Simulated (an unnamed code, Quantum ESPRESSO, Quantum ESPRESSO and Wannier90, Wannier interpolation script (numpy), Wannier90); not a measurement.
# Spin Hall response of Zr

How well does Zr turn a charge current into a spin current?

Main program and level: Quantum ESPRESSO and Wannier90; PBE, plane waves, spinors with spin–orbit coupling; Wannier interpolation.

Report form: the programs' logs are mostly left out.

## (1) The structure

The structure is hexagonal, space group P6_3/mmc (No. 194). Conventional cell: a = 3.232 Å, b = 3.232 Å, c = 5.147 Å, α = 90.00°, β = 90.00°, γ = 120.00°. Zr has 12 Zr at 3.18 to 3.23 Å nearest.

The cell is taken from the Crystallography Open Database. 

## (2) The state with spin–orbit coupling

Without spin–orbit coupling the spin Hall conductivity of a non-magnetic crystal vanishes, so the run uses two-component states. It also sets the energy scale for the windows of the Wannier step.

Input file scf.in:

```
&control
  calculation = 'scf', prefix = 'w', outdir = './tmp', pseudo_dir = './pseudo'
/
&system
  ibrav = 0, nat = 2, ntyp = 1
  ecutwfc = 56
  occupations = 'smearing', smearing = 'fd', degauss = 0.003675
  nbnd = 55
  noncolin = .true., lspinorb = .true.
/
&electrons
  conv_thr = 1e-09, mixing_beta = 0.4, mixing_mode = 'plain', electron_maxstep = 100
/
CELL_PARAMETERS angstrom
 3.23200000 0.00000000 0.00000000
 -1.61600000 2.79899410 0.00000000
 0.00000000 0.00000000 5.14700000
ATOMIC_SPECIES
 Zr 1.0 Zr.upf
ATOMIC_POSITIONS crystal
 Zr 0.33333333 0.66666667 0.25000000
 Zr 0.66666667 0.33333333 0.75000000
K_POINTS automatic
 8 8 4 0 0 0
```

Run with:

```bash
OMP_NUM_THREADS=1 mpirun -n 2 pw.x -nk 2 -in scf.in > scf.out
```

It took 47 s on 2 MPI ranks of Intel Xeon at 2.70GHz, shared host.

Read from the output:

* Fermi energy: 14.16 eV

The run, held to time reversal, converged; its Fermi energy lies at 14.16 eV on this program's zero.

## (3) Reference path

A path that lies mostly off the mesh serves as the test of the interpolation.

Input file bands.in:

```
&control
  calculation = 'bands', prefix = 'w', outdir = './tmp', pseudo_dir = './pseudo', verbosity = 'low'
/
&system
  ibrav = 0, nat = 2, ntyp = 1
  ecutwfc = 56
  occupations = 'smearing', smearing = 'fd', degauss = 0.003675
  nbnd = 55
  noncolin = .true., lspinorb = .true.
/
&electrons
  conv_thr = 1e-09, mixing_beta = 0.4, mixing_mode = 'plain', electron_maxstep = 100, diago_full_acc = .true.
/
CELL_PARAMETERS angstrom
 3.23200000 0.00000000 0.00000000
 -1.61600000 2.79899410 0.00000000
 0.00000000 0.00000000 5.14700000
ATOMIC_SPECIES
 Zr 1.0 Zr.upf
ATOMIC_POSITIONS crystal
 Zr 0.33333333 0.66666667 0.25000000
 Zr 0.66666667 0.33333333 0.75000000
K_POINTS crystal_b
6
 0.00000000 0.00000000 0.00000000 10
 0.50000000 -0.00000000 0.00000000 10
 0.33333333 0.33333333 0.00000000 10
 0.00000000 0.00000000 0.00000000 10
 0.00000000 0.00000000 0.50000000 10
 0.50000000 -0.00000000 0.50000000 10
```

Run with:

```bash
OMP_NUM_THREADS=1 mpirun -n 2 pw.x -nk 2 -in bands.in > bands.out
```

It took 73 s on 2 MPI ranks.

## (4) Non-self-consistent run

This interface needs every point of a uniform mesh, without symmetry, and many empty states for the outer window.

Input file nscf.in:

```
&control
  calculation = 'nscf', prefix = 'w', outdir = './tmp', pseudo_dir = './pseudo', verbosity = 'low'
/
&system
  ibrav = 0, nat = 2, ntyp = 1
  ecutwfc = 56
  occupations = 'smearing', smearing = 'fd', degauss = 0.003675
  nbnd = 90
  noncolin = .true., lspinorb = .true.
  nosym = .true., noinv = .true.
/
&electrons
  conv_thr = 1e-09, mixing_beta = 0.4, mixing_mode = 'plain', electron_maxstep = 100, diago_full_acc = .true.
/
CELL_PARAMETERS angstrom
 3.23200000 0.00000000 0.00000000
 -1.61600000 2.79899410 0.00000000
 0.00000000 0.00000000 5.14700000
ATOMIC_SPECIES
 Zr 1.0 Zr.upf
ATOMIC_POSITIONS crystal
 Zr 0.33333333 0.66666667 0.25000000
 Zr 0.66666667 0.33333333 0.75000000
K_POINTS crystal
75
 0.0000000000 0.0000000000 0.0000000000 0.01333333
 0.0000000000 0.0000000000 0.3333333333 0.01333333
 0.0000000000 0.0000000000 0.6666666667 0.01333333
 ... (the rest of the uniform mesh)
```

Run with:

```bash
OMP_NUM_THREADS=1 mpirun -n 2 pw.x -nk 2 -in nscf.in > nscf.out
```

Elapsed: 3.6 min, on 2 MPI ranks; 7.2 min of CPU time.

## (5) The interface to Wannier90

Overlaps between neighbouring points give spreads and the position operator; the spin matrices serve the spin current.

Input file pw2wan.in:

```
&inputpp
  outdir = './tmp', prefix = 'w', seedname = 'w'
  write_mmn = .true., write_amn = .true., write_spn = .true., spn_formatted = .true.
/
```

Run with:

```bash
OMP_NUM_THREADS=1 mpirun -n 2 pw2wannier90.x -in pw2wan.in > pw2wannier90.out
```

The job ended after 45 s (2 MPI ranks).

## (6) Another try

This run tests a mistake that is easy to make.

Input file w.win:

```
num_wann = 36
num_bands = 74
exclude_bands = 1-16
dis_win_max = 47.29
dis_froz_max = 31.47
dis_num_iter = 100
dis_conv_tol = 1e-7
dis_mix_ratio = 0.8
num_iter = 0
conv_tol = 1e-6
conv_window = 4
num_print_cycles = 50
guiding_centres = true
spinors = true
spn_formatted = true
write_u_matrices = true
begin projections
f=0.333333,0.666667,0.250000:s;p;d
f=0.666667,0.333333,0.750000:s;p;d
end projections
begin unit_cell_cart
ang
 3.23200000 0.00000000 0.00000000
 -1.61600000 2.79899410 0.00000000
 0.00000000 0.00000000 5.14700000
end unit_cell_cart
begin atoms_frac
Zr 0.33333333 0.66666667 0.25000000
Zr 0.66666667 0.33333333 0.75000000
end atoms_frac
mp_grid = 5 5 3
begin kpoints
 0.0000000000 0.0000000000 0.0000000000
 0.0000000000 0.0000000000 0.3333333333
 0.0000000000 0.0000000000 0.6666666667
 ... (the rest of the uniform mesh)
end kpoints
```

Run with:

```bash
OMP_NUM_THREADS=1 wannier90.x w > wannier90_bad.out
```

The program refused the input before any cycle.

The program's message: “dis_windows: More states in the frozen window than target WFs”

The fault put into the input: more frozen states than functions.

Every frozen state needs a function of its own, and at some k-point this window holds more states than there are functions. The top of the frozen window has to come down.

## (7) Wannier90

The subspace is chosen for smoothness across the zone with the frozen states kept; with no localisation steps the functions are the projections of the trial orbitals on that subspace.

Edit w.win of step 6 so:

```diff
@@ -4,3 +4,3 @@
 dis_win_max = 47.29
-dis_froz_max = 31.47
+dis_froz_max = 17.16
 dis_num_iter = 100
```

Run with:

```bash
OMP_NUM_THREADS=1 mpirun -n 2 wannier90.x w > wannier90.out
```

Wannier90's subspace iteration was stopped at its cap, which is common practice; the check of the interpolation is the first test of the model.

Numbers from this step:

```
gauge-invariant spread : 41.68 Å²
diagonal spread        : 0.04437 Å²
off-diagonal spread    : 27.91 Å²
total spread           : 69.63 Å²
```

## (8) Check of the interpolation

Before any sum the model is held against the path.

Input file w.win:

```
(the same file with)
geninterp = true
```

Run with:

```bash
OMP_NUM_THREADS=1 postw90.x w > geninterp.out
```

Wannier model against the run's bands. Electronic bands along the path, in eV, zero at the Fermi level; # counts the bands kept:

| point | #5 | #6 | #7 | #8 | #9 | #10 | #11 | #12 |
| --- | --- | --- | --- | --- | --- | --- | --- | --- |
| Γ | 0.77 | 0.77 | 0.87 | 0.87 | 0.97 | 0.97 | 1.13 | 1.13 |
| halfway | -0.95 | -0.95 | -0.56 | -0.56 | 0.63 | 0.63 | 1.13 | 1.13 |
| M | -2.17 | -2.17 | -0.30 | -0.30 | 0.48 | 0.48 | 0.75 | 0.75 |
| halfway | -2.05 | -2.05 | -0.67 | -0.67 | 0.24 | 0.24 | 0.58 | 0.58 |
| K | -1.29 | -1.29 | -1.12 | -1.12 | 0.23 | 0.23 | 0.27 | 0.27 |
| halfway | -1.20 | -1.20 | -1.09 | -1.09 | 0.52 | 0.52 | 0.66 | 0.66 |
| Γ | 0.77 | 0.77 | 0.87 | 0.87 | 0.97 | 0.97 | 1.13 | 1.13 |
| halfway | 0.48 | 0.48 | 0.61 | 0.61 | 0.62 | 0.62 | 0.69 | 0.69 |
| A | -0.09 | -0.09 | -0.09 | -0.09 | 0.69 | 0.69 | 0.69 | 0.69 |
| halfway | -0.80 | -0.80 | -0.80 | -0.80 | 0.41 | 0.41 | 0.41 | 0.41 |
| L | -1.09 | -1.09 | -1.09 | -1.09 | 1.60 | 1.60 | 1.60 | 1.60 |

The same for DFT:

| point | #5 | #6 | #7 | #8 | #9 | #10 | #11 | #12 |
| --- | --- | --- | --- | --- | --- | --- | --- | --- |
| Γ | 0.77 | 0.77 | 0.87 | 0.87 | 0.97 | 0.97 | 1.13 | 1.13 |
| M | -2.18 | -2.18 | -0.26 | -0.26 | 0.49 | 0.49 | 0.74 | 0.74 |
| K | -1.36 | -1.36 | -1.18 | -1.18 | 0.21 | 0.21 | 0.24 | 0.24 |
| Γ | 0.77 | 0.77 | 0.87 | 0.87 | 0.97 | 0.97 | 1.13 | 1.13 |
| A | 0.00 | 0.00 | 0.00 | 0.00 | 0.69 | 0.69 | 0.69 | 0.69 |
| L | -1.09 | -1.09 | -1.09 | -1.09 | 1.58 | 1.58 | 1.58 | 1.58 |

Numbers from this step:

| Quantity | Value |
| --- | --- |
| miss along the path near the Fermi energy, r.m.s. | 0.0265 eV |
| miss along the path near the Fermi energy, largest | 0.0978 eV |

## (9) Interpolation on dense meshes

Now the model is summed over the zone. Several meshes show the convergence; the finer ones use the symmetry of the state to skip equivalent points.

A script takes Wannier90's subspace and gauge as they are, with no iterations of its own, and reads the exact spin matrices. Pairs of states closer than 0.02 eV are damped in the spin and orbital sums (the key broadening serves the optics alone). Meshes are rounded to multiples of the Wannier mesh, and the results are averaged over the point group, which imposes its zeros and equalities. The key l_leaves_out drops the listed p shells from the orbital operator. 

Input file berry.in:

```
seed = w
model = wannier90
reduce_mesh = true
fermi_energy = 14.16355
temperature = 100
threads = 2
electrons = 8
meshes = 25 25 15  60 60 36  85 85 51
outer_window = 8.28 47.29
frozen_window = 8.28 17.16
l_leaves_out = 2 5  # p shells of the metals
broadening = 0.05
```

Run with:

```bash
python berry.py berry.in
```

Run time: 2.4 min. Hardware: 2 threads; peak memory 0.42 GiB; 4.4 min of CPU time.

The model follows the run's bands within 1.5 eV of the Fermi energy to 26 meV r.m.s. and 98 meV at worst, inside the 50 and 400 meV that were set as limits.

On the meshes from coarse to fine the spin Hall component z:xy at 100 K reads -283, -267 and -271 (hbar/e) S/cm. The last step changes it by about 1 %, so at the Fermi energy the sum has settled for this model.

T = 100 K, mesh [85, 85, 51]. Table of spin Hall conductivity by shift of the Fermi energy, zero at the neutral filling; values in (hbar/e) S/cm:

| shift of the Fermi energy (eV) | z:xy | x:yz | y:zx |
| --- | --- | --- | --- |
| -1.50 | 235 | 274 | 283 |
| -1.40 | 159 | 172 | 190 |
| -1.30 | 444 | 177 | 185 |
| -1.20 | 311 | 335 | 333 |
| -1.10 | 402 | 328 | 331 |
| -1.00 | 205 | 101 | 98.9 |
| -0.90 | 217 | 61.2 | 55.2 |
| -0.80 | 216 | 43.5 | 32.6 |
| -0.65 | 44.9 | -7.7 | 12.4 |
| -0.55 | -25.6 | 5.6 | 8.7 |
| -0.45 | -58.1 | 13.5 | 17.9 |
| -0.35 | -104 | 216 | 222 |
| -0.25 | -74.8 | 37.8 | 39.9 |
| -0.15 | -111 | 8.4 | 10.3 |
| -0.05 | -324 | 4.6 | 2.6 |
| 0.00 | -271 | -30.5 | 1.2 |
| 0.05 | -211 | -50 | -3.6 |
| 0.15 | 159 | -57.2 | 52.6 |
| 0.25 | 293 | -101 | -24.5 |
| 0.35 | 31.1 | -131 | -104 |
| 0.45 | -45.1 | -180 | -170 |
| 0.55 | -172 | -209 | -213 |
| 0.65 | -525 | -374 | -394 |
| 0.80 | -603 | -610 | -630 |
| 0.90 | -362 | -724 | -722 |
| 1.00 | -204 | -348 | -357 |
| 1.10 | -320 | -496 | -560 |
| 1.20 | 61 | -273 | -357 |
| 1.30 | -221 | -283 | -373 |
| 1.40 | -276 | -198 | -305 |
| 1.50 | -348 | -283 | -336 |

## (10) Spin Hall conductivity by postw90

postw90 gives one component by its own formula, as a check of size and sign.

Input file w.win:

```
(the same file with)
berry = true
berry_task = shc
shc_method = qiao
berry_kmesh = 15 15 9
shc_alpha = 1
shc_beta = 2
shc_gamma = 3
kubo_adpt_smr = false
kubo_smr_fixed_en_width = 0.1
fermi_energy_min = 13.1636
fermi_energy_max = 15.1636
fermi_energy_step = 0.1
```

Run with:

```bash
OMP_NUM_THREADS=1 mpirun -n 2 postw90.x w > shc.out
```

T = 0 K, mesh [15, 15, 9]. Table of spin Hall conductivity, z:xy by shift of the Fermi energy, zero at the Fermi energy typed for the model:

| shift of the Fermi energy (eV) | spin Hall conductivity, z:xy ((hbar/e) S/cm) |
| --- | --- |
| -1.000 | 60.2 |
| -0.900 | -15 |
| -0.800 | 59.8 |
| -0.700 | 27.3 |
| -0.600 | 16.3 |
| -0.500 | -14 |
| -0.400 | -30.4 |
| -0.300 | -64.6 |
| -0.200 | -73.1 |
| -0.100 | -251 |
| 0.000 | -136 |
| 0.100 | -99.4 |
| 0.200 | 331 |
| 0.300 | 38.8 |
| 0.400 | -15.4 |
| 0.500 | -104 |
| 0.600 | -257 |
| 0.700 | -388 |
| 0.800 | -283 |
| 0.900 | -413 |
| 1.000 | -211 |

The scan is centred on the Fermi energy typed for the model. At zero temperature and on this coarse mesh it is a rough check: at zero shift it gives -136, and the dense sum at 100 K gave -271 for this component. The two also damp close pairs of states differently (0.1 and 0.02 eV), which matters where spin–orbit splittings are that small.

## (11) Size in conductance quanta

The volume an atom is 23.28 Å³, and its cube root, d = 2.86 Å, serves as a length scale. One conductance quantum over that length gives (e²/h)/d = 3.874×10⁻⁵ S / 2.86×10⁻⁸ cm = 1355 S/cm. The computed -271 (ħ/e) × S/cm is -0.20 of that. For a sample with a resistivity of 50 μΩ cm (σ = 2×10⁴ S/cm, a value assumed for the example) the spin Hall angle, θ = (2e/ħ) σ_s/σ, would be 2 × -271/20000 = -2.7 %; authors who leave out the factor 2 quote half of that.

## (12) Outcome

| Item | Value |
| --- | --- |
| spin Hall conductivity z:xy (spin:current,field) at 100 K | -271 (hbar/e) S/cm |
| Wannier functions | 36, miss along the path 26 meV r.m.s. near the Fermi energy |

**Reading.** The spin Hall conductivity z:xy is -271 (hbar/e) S/cm. Within ±1.0 eV this spin Hall component is largest in size, about -603, with the Fermi energy shifted by 0.80 eV, and it changes sign in that range; away from zero shift the mesh wasn't checked. Along the transition series the intrinsic spin Hall conductivity tends to be negative up to about seven s and d electrons an atom and positive beyond, following the sign of L·S. This crystal has 4, and its sign follows the trend. Only the intrinsic part is computed; wherever there are carriers, scattering adds side-jump and skew parts of either sign.

[Logs and program files are shortened in this print: banners, set-up blocks, solver, clock and traceback lines can be left out without a mark of their own.]

[Logs are printed without paths, hosts, clocks, repeated set-up lines and the standing remarks that a program may print on its own settings, such as how far it seeks lower states.]

[Hosts, paths, dates, database ids (printed as entryN), source tags and the programs' standing remarks are cut or masked in the printed files.]

[Where a cell is said to come from a database of computed structures, the database is the Materials Project.]

[Lattice constants of own cells that a recipe calls measured were typed without a cited source.]

[This study's Quantum ESPRESSO runs used version 7.5.]
